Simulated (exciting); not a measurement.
Nb2O5, space group C2/m, O K edge of atom 3, with nearest neighbours 2 Nb at 2.01 Å, 1 Nb at 2.21 Å and 2 O at 2.56 Å (site symmetry m); the tensor is averaged over the atoms equivalent by symmetry. Method: exciting, all-electron LAPW+lo, LDA, exchange and screened direct term (singlet BSE), 3×3×3 shifted k points, 45 conduction bands, |G+q| up to 3 bohr⁻¹, full RPA screening with nempty = 75, Lorentzian half width 0.45 eV.

```xyz
7
Lattice="6.5037 -1.9294 0.0000 6.5037 1.9294 0.0000 -0.0588 0.0000 4.0182" Properties=species:S:1:pos:R:3 pbc="T T T"
Nb    1.9019    0.0000    0.2735
Nb   11.0468    0.0000    3.7447
O     4.0375    0.0000    3.9964
O     8.9111    0.0000    0.0218
O     0.0000    0.0000    0.0000
O     1.9083    0.0000    2.0719
O    11.0404    0.0000    1.9463
```

Energy from the Kohn–Sham onset, core level to the lowest empty state found on the meshes used; scaled to the maximum of the polarisation mean:

| E (eV) | curve 1 | curve 2 | curve 3 |
| --- | --- | --- | --- |
| -4.5 | 0.02 | 0.03 | 0.03 |
| -4.0 | 0.03 | 0.03 | 0.03 |
| -3.5 | 0.04 | 0.04 | 0.04 |
| -3.0 | 0.05 | 0.05 | 0.06 |
| -2.5 | 0.06 | 0.07 | 0.08 |
| -2.0 | 0.09 | 0.09 | 0.13 |
| -1.5 | 0.15 | 0.16 | 0.25 |
| -1.0 | 0.30 | 0.33 | 0.64 |
| -0.5 | 0.61 | 0.68 | 0.79 |
| 0.0 | 1.31 | 0.76 | 0.52 |
| 0.5 | 1.38 | 0.89 | 0.51 |
| 1.0 | 0.79 | 0.92 | 0.49 |
| 1.5 | 0.55 | 0.81 | 0.60 |
| 2.0 | 0.38 | 0.88 | 0.78 |
| 2.5 | 0.38 | 1.01 | 1.15 |
| 3.0 | 0.46 | 0.76 | 1.60 |
| 3.5 | 0.39 | 0.85 | 1.13 |
| 4.0 | 0.35 | 0.92 | 0.76 |
| 4.5 | 0.33 | 0.59 | 0.60 |
| 5.0 | 0.30 | 0.37 | 0.49 |
| 5.5 | 0.32 | 0.31 | 0.43 |
| 6.0 | 0.31 | 0.27 | 0.32 |
| 6.5 | 0.27 | 0.25 | 0.26 |
| 7.0 | 0.30 | 0.27 | 0.27 |
| 7.5 | 0.36 | 0.33 | 0.31 |
| 8.0 | 0.43 | 0.31 | 0.27 |
| 8.5 | 0.45 | 0.28 | 0.22 |
| 9.0 | 0.46 | 0.36 | 0.25 |
| 9.5 | 0.37 | 0.43 | 0.29 |
| 10.0 | 0.37 | 0.42 | 0.38 |
| 10.5 | 0.45 | 0.51 | 0.44 |
| 11.0 | 0.46 | 0.68 | 0.43 |
| 11.5 | 0.39 | 0.91 | 0.41 |
| 12.0 | 0.36 | 1.02 | 0.42 |
| 12.5 | 0.37 | 0.63 | 0.45 |
| 13.0 | 0.43 | 0.41 | 0.37 |
| 13.5 | 0.41 | 0.31 | 0.35 |
| 14.0 | 0.30 | 0.29 | 0.31 |
| 14.5 | 0.23 | 0.28 | 0.30 |
| 15.0 | 0.21 | 0.23 | 0.24 |
| 15.5 | 0.22 | 0.21 | 0.20 |
| 16.0 | 0.24 | 0.19 | 0.20 |
| 16.5 | 0.23 | 0.15 | 0.18 |
| 17.0 | 0.25 | 0.14 | 0.18 |
| 17.5 | 0.29 | 0.14 | 0.25 |
| 18.0 | 0.33 | 0.15 | 0.30 |
| 18.5 | 0.40 | 0.17 | 0.32 |
| 19.0 | 0.40 | 0.19 | 0.29 |
| 19.5 | 0.36 | 0.19 | 0.31 |
| 20.0 | 0.28 | 0.18 | 0.25 |
| 20.5 | 0.25 | 0.19 | 0.22 |
| 21.0 | 0.22 | 0.18 | 0.20 |
| 21.5 | 0.22 | 0.15 | 0.17 |
| 22.0 | 0.22 | 0.13 | 0.17 |
| 22.5 | 0.21 | 0.13 | 0.18 |
| 23.0 | 0.19 | 0.11 | 0.18 |
| 23.5 | 0.16 | 0.11 | 0.17 |
| 24.0 | 0.14 | 0.11 | 0.17 |

Question: The curves are the diagonal elements of Im ε for ε ∥ x, ∥ y and ∥ z. Which is which?

Curve 1: ε ∥ z, maxima 0.2 eV (1.61), 8.8 eV (0.47) and 10.7 eV (0.49); 4 lower ones aren't listed. Curve 2: ε ∥ y, maxima 2.4 eV (1.02), 3.8 eV (0.96) and 11.8 eV (1.09); 5 lower ones aren't listed. Curve 3: ε ∥ x, maxima -0.7 eV (0.90), 3.0 eV (1.60) and 12.4 eV (0.45); 4 lower ones aren't listed. A K edge probes the empty p states along ε, which follow the bonds' lengths and directions.

Measured cost of the runs behind these results (exciting, LDA, LAPW, Nb2O5, 7 atoms), all on 4 MPI ranks of Arm Neoverse V1, shared host:

| run | k-mesh | empty bands | wall time |
| --- | --- | --- | --- |
| SCF | 4×4×3 | – | 5.2 min |
| core-level BSE, from stored matrix elements | 3×3×3 | 45 | 16 min |

Each time is that of one step. Some steps read the files of earlier runs, which need not all be listed here.

[Banner, clock and machine lines of the logs are left out without a mark of their own.]

[Logs are printed without paths, hosts, clocks, repeated set-up lines and the standing remarks that a program may print on its own settings, such as how far it seeks lower states.]

[Hosts, paths, dates, database ids (printed as entryN), source tags and the programs' standing remarks are cut or masked in the printed files.]
